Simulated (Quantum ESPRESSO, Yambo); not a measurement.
Mg2Si (Fm-3m), treated twice.

It takes space group Fm-3m (No. 225, cubic). The conventional cell has a = 6.350 Å, b = 6.350 Å, c = 6.350 Å, α = 90.00°, β = 90.00°, γ = 90.00°. Mg has 4 Si at 2.75 Å nearest. Si has 8 Mg at 2.75 Å nearest. Farther neighbours are not listed.

```xyz
3
Lattice="0.0000 3.1750 3.1750 3.1750 0.0000 3.1750 3.1750 3.1750 0.0000" Properties=species:S:1:pos:R:3 pbc="T T T"
Mg    1.5875    1.5875    1.5875
Mg    4.7625    4.7625    4.7625
Si    0.0000    0.0000    0.0000
```

The cell and positions come from the Crystallography Open Database and are kept as given unless a step says otherwise.

The first (Yambo, G0W0 on PBE, norm-conserving files, 4×4×4 mesh, 246 bands, screening to 217.7 eV, Godby-Needs plasmon pole) moved the gap on the mesh from 0.20 eV to 0.67 eV.

Question: What gap does the second give (Yambo, one-shot Hartree-Fock on PBE, norm-conserving files, 4×4×4 mesh, 246 bands, static)?

4.69 eV, that is +4.03 eV from the first. Without screening, exchange opens the gap far too much.

The 4×4×4 mesh is coarse for this cell, which bears on the long-range parts of exchange and screening.

Measured cost of this study's runs, whether or not they are used above (Mg2Si, 3 atoms, cutoff 76 Ry), all on 4 MPI ranks of Arm Neoverse V2, shared host:

| program | run | level | k-mesh | bands | screening cutoff | frequencies | wall time |
| --- | --- | --- | --- | --- | --- | --- | --- |
| Quantum ESPRESSO's pw.x | SCF | PBE | 6×6×6 | – | – | – | 5.6 s |
| Quantum ESPRESSO's pw.x | states at fixed density | PBE | 4×4×4 | 586 | – | – | 1.7 min |

Each time is that of one step. Some steps read the files of earlier runs, which need not all be listed here.

[Paths, hosts, dates, memory and timing lines, banners, echoed tables and standing remarks are left out of the program output.]

[Logs are printed without paths, hosts, clocks, repeated set-up lines and the standing remarks that a program may print on its own settings, such as how far it seeks lower states.]

[Runs of the session that timed out or met a known fault of the program may be left out.]

[Hosts, paths, dates, database ids (printed as entryN), source tags and the programs' standing remarks are cut or masked in the printed files.]

[This study's Quantum ESPRESSO runs used version 7.5.]
